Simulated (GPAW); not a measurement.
## Fe2B: which magnetic order is lowest

A self-consistent run ends on one state, which hangs on the start. Several orders of Fe2B are started in GPAW and their energies compared.

Main program and level: GPAW 26.7.0; PBE; plane waves with GPAW's PAW setups, scalar-relativistic.

The experiments to compare with:

“Structural transformation and magnetic properties of (Fe0.7Co0.3)2B alloys doped with 5d elements: A combined first-principles and experimental study” (2021, arxiv:2104.13724) quotes from earlier work for Fe2B, tetragonal CuAl2-type (quoted from earlier experiment): moment (total moment per 3d atom) about 1.9 μB [rounded literature value quoted in introduction; per 3d atom, temperature not stated].

The database entry behind the starting cell differs from later determinations by our own check (0.1 to 0.3 % short, probably kX units), so it need not match the best structure at ambient conditions.

### Step 1. Set-up

It takes space group I4/mcm (No. 140, tetragonal). Conventional cell: a = 5.099 Å, b = 5.099 Å, c = 4.240 Å, α = 90.00°, β = 90.00°, γ = 90.00°. Nearest to Fe lie 4 B at 2.18 Å and 3 Fe at 2.41 to 2.43 Å. B has 2 B at 2.12 Å and 8 Fe at 2.18 Å nearest. Farther neighbours are not listed.

As a file:

```cif
data_structure
_symmetry_space_group_name_H-M 'I4/mcm'
_symmetry_Int_Tables_number 140
_cell_length_a 5.0990
_cell_length_b 5.0990
_cell_length_c 4.2400
_cell_angle_alpha 90.000
_cell_angle_beta 90.000
_cell_angle_gamma 90.000
_cell_volume 110.24
loop_
_atom_site_label
_atom_site_type_symbol
_atom_site_symmetry_multiplicity
_atom_site_Wyckoff_symbol
_atom_site_fract_x
_atom_site_fract_y
_atom_site_fract_z
_atom_site_occupancy
Fe1 Fe 8 h 0.66700 0.16700 0.00000 1
B1 B 4 a 0.00000 0.00000 0.75000 1
```

### Step 2. Run 1 (ferro ++++)

Parallel moments need no larger cell; this start tests for a ferromagnetic state only.

order1.py reads:

```python
import json
import numpy as np
from ase import Atoms
from ase.parallel import paropen, parprint
from gpaw import GPAW

atoms = Atoms(['Fe', 'Fe', 'Fe', 'Fe', 'B', 'B'],
    cell=[[-2.5495, 2.5495, 2.12],
         [2.5495, -2.5495, 2.12],
         [2.5495, 2.5495, -2.12]],
    scaled_positions=[[0.167, 0.667, 0.834],
         [0.333, 0.167, 0.5],
         [0.833, 0.333, 0.166],
         [0.667, 0.833, 0.5],
         [0.75, 0.75, 0.0],
         [0.25, 0.25, 0.0]],
    pbc=True,
    magmoms=[2.8, 2.8, 2.8, 2.8, 0.0, 0.0])
atoms.calc = GPAW(mode={'name': 'pw', 'ecut': 700},
    xc='PBE',
    kpts={'size': (10, 10, 10), 'gamma': True},
    occupations={'name': 'fermi-dirac', 'width': 0.05},
    convergence={'density': 1e-05, 'energy': 1e-05},
    maxiter=200,
    symmetry={'tolerance': 1e-4},
    txt='order1.txt')
e = atoms.get_potential_energy(force_consistent=True)
res = {'free_energy': e, 'energy_sigma0': atoms.get_potential_energy(), 'fermi_energy': atoms.calc.get_fermi_level()}
res['moments'] = atoms.get_magnetic_moments().tolist()
res['total'] = atoms.get_magnetic_moment()
parprint('site moments (muB):', np.round(res['moments'], 3))
parprint(f"total moment: {res['total']:.3f} muB")
parprint(f'free energy: {e:.6f} eV')
atoms.calc.write('order1.gpw')
with paropen('results.json', 'w') as f:
    json.dump(res, f)
```

Launch:

```console
> OMP_NUM_THREADS=1 mpirun -n 4 gpaw python order1.py > order1.log
```

What it wrote:

```text
site moments (muB): [ 1.986  1.986  1.986  1.986 -0.05  -0.05 ]
total moment: 7.582 muB
free energy: -51.360638 eV

--- order1.txt ---
Input parameters:
  mode=PW(ecut=700),
  convergence={'density': 1e-05, 'energy': 1e-05},
  kpts=MonkhorstPack(size=(10, 10, 10), gamma=True),
  maxiter=200,
  occupations=Occupations(name='fermi-dirac', width=0.05),
  symmetry=Symmetry(tolerance=0.0001),
  xc=XC(name='PBE')

Diagonalizing LCAO Hamiltonian
Converting LCAO to pw mode

         B
        Fe    Fe

         B
            Fe    Fe

Atoms  # Å, Bohr magnetons
|   | symbol |         x |        y |        z |    initial magnetic moments |
|---|--------|-----------|----------|----------|-----------------------------|
| 0 |     Fe |  3.401033 | 0.851533 | 0.000000 | ( 0.0000,  0.0000,  2.8000) |
| 1 |     Fe |  0.851533 | 1.697967 | 0.000000 | ( 0.0000,  0.0000,  2.8000) |
| 2 |     Fe | -0.851533 | 1.697967 | 2.120000 | ( 0.0000,  0.0000,  2.8000) |
| 3 |     Fe |  1.697967 | 0.851533 | 2.120000 | ( 0.0000,  0.0000,  2.8000) |
| 4 |      B |  0.000000 | 0.000000 | 3.180000 | ( 0.0000,  0.0000,  0.0000) |
| 5 |      B |  0.000000 | 0.000000 | 1.060000 | ( 0.0000,  0.0000,  0.0000) |

Unit cell  # Å
| periodic |         x |         y |         z |  lengths |     angles |
|----------|-----------|-----------|-----------|----------|------------|
|      yes | -2.549500 |  2.549500 |  2.120000 | 4.182619 | 104.886585 |
|      yes |  2.549500 | -2.549500 |  2.120000 | 4.182619 | 104.886585 |
|      yes |  2.549500 |  2.549500 | -2.120000 | 4.182619 | 119.090267 |

Number of symmetries: 8

BZ-sampling:
  Number of BZ points: 1000
  Number of IBZ points: 144

  Monkhorst-Pack size: [10, 10, 10]
  Monkhorst-Pack shift: [0.05, 0.05, 0.05]

K-points  # in reciprocal-cell coordinates
|     |                                coordinates |     weight |
|-----|--------------------------------------------|------------|
|   0 | (  0.00000000,   0.00000000,   0.00000000) | 0.00100000 |
|   1 | (  0.10000000,  -0.10000000,   0.00000000) | 0.00400000 |
|   2 | (  0.10000000,  -0.10000000,   0.10000000) | 0.00400000 |
|   3 | (  0.10000000,   0.00000000,   0.00000000) | 0.00800000 |
|   4 | (  0.10000000,   0.10000000,  -0.10000000) | 0.00200000 |
|   5 | (  0.20000000,  -0.20000000,  -0.10000000) | 0.00400000 |
|   6 | (  0.20000000,  -0.20000000,   0.00000000) | 0.00400000 |
|   7 | (  0.20000000,  -0.20000000,   0.10000000) | 0.00400000 |
|   8 | (  0.20000000,  -0.20000000,   0.20000000) | 0.00400000 |
|   9 | (  0.20000000,  -0.10000000,  -0.10000000) | 0.00800000 |
| ... |                                            |            |
| 143 | (  0.50000000,   0.50000000,   0.50000000) | 0.00100000 |

Plane wave coefficients: 2346
Cutoff: 700.0 eV

Spin-components: 2 (collinear spins)
Bands:           34
Projectors:      34
Spin-degeneracy: 1
Datatype:        complex128

Parallelization:
  kpt:    4
  domain: 1
  band:   1

Density:
  Valence electrons: 38.0
  Components: 2
  Grid points: [27 27 27]
  Charge: 0.0  # |e|

Potential:
  Grid points: [27 27 27]

species:
  Fe:
    name:    Iron
    Z:       26.0
    valence: 8
    core:    18
    charge:  0.0  # [|e|]
    compensation charges:
      type: gauss
      rc: 0.33  # [Å]
      lmax: 2
    cutoffs:
      filter: 2.06  # [Å]
      core: 2.67  # [Å]
    projectors
    | kind |    occ | energy [eV] | rcut [Å] |
    |------|--------|-------------|----------|
    |   4s |  2.000 |      -5.291 |    1.164 |
    |   4p |  0.000 |      -1.326 |    1.058 |
    |   3d |  6.000 |      -7.505 |    1.058 |
    |    s |        |      21.920 |    1.164 |
    |    p |        |      25.885 |    1.058 |
    |    d |        |      19.706 |    1.058 |

    Using partial waves for Fe as LCAO basis

  B:
    name:    Boron
    Z:       5.0
    valence: 3
    core:    2
    charge:  0.0  # [|e|]
    compensation charges:
      type: gauss
      rc: 0.20  # [Å]
      lmax: 2
    cutoffs:
      filter: 1.14  # [Å]
      core: 1.38  # [Å]
    projectors
    | kind |    occ | energy [eV] | rcut [Å] |
    |------|--------|-------------|----------|
    |   2s |  2.000 |      -9.443 |    0.635 |
    |   2p |  1.000 |      -3.606 |    0.635 |
    |    s |        |      17.768 |    0.635 |
    |    p |        |      23.605 |    0.635 |
    |    d |        |       0.000 |    0.635 |

    Using partial waves for B as LCAO basis

Reference energy: -139816.797534  # eV

eigensolver:
  PPCG
  Converge bands: occupied
  niter=2

density mixing:
  MSR1-Mixer
  Pratt-step length: 0.05
  Maximum mixing coefficient: 0.75
  Old densities: 10
  SVD Regularization: 0.005
  Good broyden scale: 1.0
  Trust region scale: 1.0
  Backstep threshold: 4.0
  History deletion threshold: 6.0
  Fourier metric: weight=20.0, sigma=0.015

occupation numbers:
  Fermi-Dirac:
    width: 0.0500  # eV

poisson solver:
  ecut: 5600.0  # eV

xc functional:
  name: PBE with 2 nearest neighbor stencil

convergence criteria:
- Maximum integral of absolute [dens]ity change: 1e-05 electrons / valence electron
- Maximum [total energy] change in last 3 cyles: 1e-05 eV / valence electron
- Maximum integral of absolute [eigenst]ate change: 4e-08 eV^2 / valence electron
maximum number of iterations: 200

SCF iterations
|iter     |      energy | eigst |  dens |  magmom |
|---------|-------------|-------|-------|---------|
|iter:   1|       0s |  -51.460277 | +0.51 |       | +11.2218|
|iter:   2|      33s |  -51.232541 | -1.45 | -0.87 | +11.0972|
|iter:   3|      67s |  -51.079056 | -1.39 | -0.92 | +10.0977|
|iter:   4|     100s |  -51.189902 | -2.50 | -1.18 |  +9.4970|
|iter:   5|     135s |  -51.325459 | -2.60 | -1.35 |  +8.3629|
|iter:   6|     168s |  -51.340078 | -3.34 | -1.84 |  +7.7698|
|iter:   7|     201s |  -51.341824 | -4.12 | -2.26 |  +7.5803|
|iter:   8|     232s |  -51.342191 | -4.46 | -2.53 |  +7.5721|
|iter:   9|     265s |  -51.342207 | -5.56 | -3.18 |  +7.5794|
|iter:  10|     296s |  -51.342200c| -6.40 | -3.70 |  +7.5819|
|iter:  11|     328s |  -51.342198c| -7.48c| -4.31 |  +7.5819|
|iter:  12|     343s |  -51.342197c| -7.65c| -4.71 |  +7.5818|
|iter:  13|     357s |  -51.342196c| -8.24c| -5.31c|  +7.5817|

Converged in 13 steps
Energy contributions relative to reference atoms: (reference = -139816.797534)

Energy contributions:
  Kinetic:          32.837607
  Coulomb:         -27.616823
  Zero:              0.458250
  External:          0.000000
  Xc:              -57.002789
  Entropy:          -0.036884
  Spinorbit:         0.000000
  ----------------------------
  Free energy:     -51.360638
  Extrapolated:    -51.342196

dipole moment: (-7.849064, -7.849064, 6.526692)  # |e|*Ang

Total magnetic moment: (0.000000, 0.000000, 7.581744)

Local magnetic moments
|        x |        y |         z |
|----------|----------|-----------|
| 0.000000 | 0.000000 |  1.986060 |  # Fe   0
| 0.000000 | 0.000000 |  1.986060 |  # Fe   1
| 0.000000 | 0.000000 |  1.986060 |  # Fe   2
| 0.000000 | 0.000000 |  1.986060 |  # Fe   3
| 0.000000 | 0.000000 | -0.050273 |  # B    4
| 0.000000 | 0.000000 | -0.050273 |  # B    5

Fermi level: 11.223
Eigenvalues  # (at kpt = [0.000, 0.000, 0.000])
| band index |      eig [eV] | occ [0-1] |      eig [eV] | occ [0-1] |
|------------|---------------|-----------|---------------|-----------|
|          0 |        -0.949 |     1.000 |        -0.959 |     1.000 |
|        ... |               |           |               |           |
|         10 |         7.552 |     1.000 |         8.746 |     1.000 |
|         11 |         7.882 |     1.000 |         9.134 |     1.000 |
|         12 |         8.747 |     1.000 |        10.547 |     1.000 |
|         13 |         8.856 |     1.000 |        10.822 |     1.000 |
|         14 |         9.230 |     1.000 |        11.053 |     0.968 |
|         15 |         9.361 |     1.000 |        11.441 |     0.012 |
|         16 |         9.361 |     1.000 |        11.441 |     0.012 |
|         17 |         9.594 |     1.000 |        11.771 |     0.000 |
|         18 |        10.178 |     1.000 |        12.103 |     0.000 |
|         19 |        10.178 |     1.000 |        12.103 |     0.000 |
|         20 |        10.604 |     1.000 |        12.775 |     0.000 |
|         21 |        11.579 |     0.001 |        13.619 |     0.000 |
|         22 |        12.665 |     0.000 |        14.191 |     0.000 |
|         23 |        12.665 |     0.000 |        14.191 |     0.000 |
|         24 |        14.158 |     0.000 |        15.251 |     0.000 |
|         25 |        14.158 |     0.000 |        15.251 |     0.000 |
|        ... |               |           |               |           |
|         33 |        22.226 |     0.000 |        22.020 |     0.000 |

No gap
No difference between direct/indirect transitions
```

Elapsed: 7.3 min, on 4 MPI ranks of AMD EPYC 7571, shared host; peak memory 1.3 GiB; 29 min of CPU time.

Spin moment in the augmentation sphere by atom:

```
atom  spin moment in the augmentation sphere (μB)
 Fe1                                         1.99
 Fe2                                         1.99
 Fe3                                         1.99
 Fe4                                         1.99
  B5                                        -0.05
  B6                                        -0.05
```

Read from the output:

| Quantity | Value |
| --- | --- |
| magnetization | 7.582 μB |
| final state | ferromagnetic |

After 13 cycles the largest moment stands at 1.99 μB.

### Step 3. Run 2 (antiferro q=(0,0,1/2) +--++--+)

Another pattern of signs weighs the neighbour shells otherwise.

The cell is doubled to 12 atoms to hold this order. Its mesh is chosen so that both cells sample the same points.

order2.py reads:

```python
import json
import numpy as np
from ase import Atoms
from ase.parallel import paropen, parprint
from gpaw import GPAW

atoms = Atoms(['Fe', 'Fe', 'Fe', 'Fe', 'Fe', 'Fe', 'Fe', 'Fe', 'B', 'B', 'B', 'B'],
    cell=[[-2.5495, 2.5495, 2.12],
         [2.5495, -2.5495, 2.12],
         [5.099, 5.099, -4.24]],
    scaled_positions=[[0.167, 0.667, 0.417],
         [0.167, 0.667, 0.917],
         [0.333, 0.167, 0.25],
         [0.333, 0.167, 0.75],
         [0.833, 0.333, 0.083],
         [0.833, 0.333, 0.583],
         [0.667, 0.833, 0.25],
         [0.667, 0.833, 0.75],
         [0.75, 0.75, 0.0],
         [0.75, 0.75, 0.5],
         [0.25, 0.25, 0.0],
         [0.25, 0.25, 0.5]],
    pbc=True,
    magmoms=[2.8, -2.8, -2.8, 2.8, 2.8, -2.8, -2.8, 2.8, 0.0, 0.0, 0.0, 0.0])
atoms.calc = GPAW(mode={'name': 'pw', 'ecut': 700},
    xc='PBE',
    kpts={'size': (10, 10, 5), 'gamma': True},
    occupations={'name': 'fermi-dirac', 'width': 0.05},
    convergence={'density': 1e-05, 'energy': 1e-05},
    maxiter=200,
    symmetry={'tolerance': 1e-4},
    txt='order2.txt')
e = atoms.get_potential_energy(force_consistent=True)
res = {'free_energy': e, 'energy_sigma0': atoms.get_potential_energy(), 'fermi_energy': atoms.calc.get_fermi_level()}
res['moments'] = atoms.get_magnetic_moments().tolist()
res['total'] = atoms.get_magnetic_moment()
parprint('site moments (muB):', np.round(res['moments'], 3))
parprint(f"total moment: {res['total']:.3f} muB")
parprint(f'free energy: {e:.6f} eV')
atoms.calc.write('order2.gpw')
with paropen('results.json', 'w') as f:
    json.dump(res, f)
```

Launch:

```console
> OMP_NUM_THREADS=1 mpirun -n 4 gpaw python order2.py > order2.log
```

What it wrote:

```text
Input parameters:
  mode=PW(ecut=700),
  convergence={'density': 1e-05, 'energy': 1e-05},
  kpts=MonkhorstPack(size=(10, 10, 5), gamma=True),
  maxiter=200,
  occupations=Occupations(name='fermi-dirac', width=0.05),
  symmetry=Symmetry(tolerance=0.0001),
  xc=XC(name='PBE')

Diagonalizing LCAO Hamiltonian
Converting LCAO to pw mode

        FB
              FeFB
                      Fe
         B  Fe    Fe
                 B  Fe    Fe

Atoms  # Å, Bohr magnetons
|    | symbol |         x |        y |         z |    initial magnetic moments |
|----|--------|-----------|----------|-----------|-----------------------------|
|  0 |     Fe |  3.401033 | 0.851533 |  0.000000 | ( 0.0000,  0.0000,  2.8000) |
|  1 |     Fe |  5.950533 | 3.401033 | -2.120000 | ( 0.0000,  0.0000, -2.8000) |
|  2 |     Fe |  0.851533 | 1.697967 |  0.000000 | ( 0.0000,  0.0000, -2.8000) |
|  3 |     Fe |  3.401033 | 4.247467 | -2.120000 | ( 0.0000,  0.0000,  2.8000) |
|  4 |     Fe | -0.851533 | 1.697967 |  2.120000 | ( 0.0000,  0.0000,  2.8000) |
|  5 |     Fe |  1.697967 | 4.247467 | -0.000000 | ( 0.0000,  0.0000, -2.8000) |
|  6 |     Fe |  1.697967 | 0.851533 |  2.120000 | ( 0.0000,  0.0000, -2.8000) |
|  7 |     Fe |  4.247467 | 3.401033 |  0.000000 | ( 0.0000,  0.0000,  2.8000) |
|  8 |      B |  0.000000 | 0.000000 |  3.180000 | ( 0.0000,  0.0000,  0.0000) |
|  9 |      B |  2.549500 | 2.549500 |  1.060000 | ( 0.0000,  0.0000,  0.0000) |
| 10 |      B |  0.000000 | 0.000000 |  1.060000 | ( 0.0000,  0.0000,  0.0000) |
| 11 |      B |  2.549500 | 2.549500 | -1.060000 | ( 0.0000,  0.0000,  0.0000) |

Number of symmetries: 1

BZ-sampling:
  Number of BZ points: 500
  Number of IBZ points: 252

  Monkhorst-Pack size: [10, 10, 5]
  Monkhorst-Pack shift: [0.05, 0.05, 0.0]

Plane wave coefficients: 4667
Cutoff: 700.0 eV

Spin-components: 2 (collinear spins)
Bands:           50
Projectors:      68
Spin-degeneracy: 1
Datatype:        complex128

Parallelization:
  kpt:    4
  domain: 1
  band:   1

Density:
  Valence electrons: 76.0
  Components: 2
  Grid points: [27 27 54]
  Charge: 0.0  # |e|

Potential:
  Grid points: [27 27 54]

[... setups left out ...]
Reference energy: -279633.595068  # eV

convergence criteria:
- Maximum integral of absolute [dens]ity change: 1e-05 electrons / valence electron
- Maximum [total energy] change in last 3 cyles: 1e-05 eV / valence electron
- Maximum integral of absolute [eigenst]ate change: 4e-08 eV^2 / valence electron
maximum number of iterations: 200

SCF iterations
|iter     |      energy | eigst |  dens |  magmom |
|---------|-------------|-------|-------|---------|
|iter:   1|       0s | -101.730427 | +0.67 |       |  +0.0000|
|iter:   2|     170s | -101.167830 | -0.87 | -0.87 |  +0.0000|
|iter:   3|     332s | -106.979514 | +0.01 | -0.91 |  -0.0000|
|iter:   4|     498s | -106.330352 | +0.17 | -0.65 |  -0.0000|
|iter:   5|     676s | -101.329733 | -0.34 | -0.63 |  -0.0000|
|iter:   6|     858s | -101.539115 | -1.33 | -1.33 |  +0.0000|
|iter:   7|    1042s | -101.584081 | -1.88 | -1.74 |  -0.0000|
|iter:   8|    1230s | -101.597531 | -2.61 | -2.18 |  +0.0000|
|iter:   9|    1395s | -101.603088 | -2.52 | -2.20 |  -0.0000|
|iter:  10|    1553s | -101.605323 | -2.52 | -2.24 |  +0.0001|
```

It took 31 min on 4 MPI ranks; peak memory 3.4 GiB.

The run was cut off at its time limit.

It was cut off while still iterating. More time helps where the residual falls; where it has stalled, the mixing must change.

(Part 1 of 2 ends here.)

[Logs and program files are shortened in this print: banners, set-up blocks, solver, clock and traceback lines can be left out without a mark of their own.]

[Logs are printed without paths, hosts, clocks, repeated set-up lines and the standing remarks that a program may print on its own settings, such as how far it seeks lower states.]

[Hosts, paths, dates, database ids (printed as entryN), source tags and the programs' standing remarks are cut or masked in the printed files.]

[Where a cell is said to come from a database of computed structures, the database is the Materials Project.]
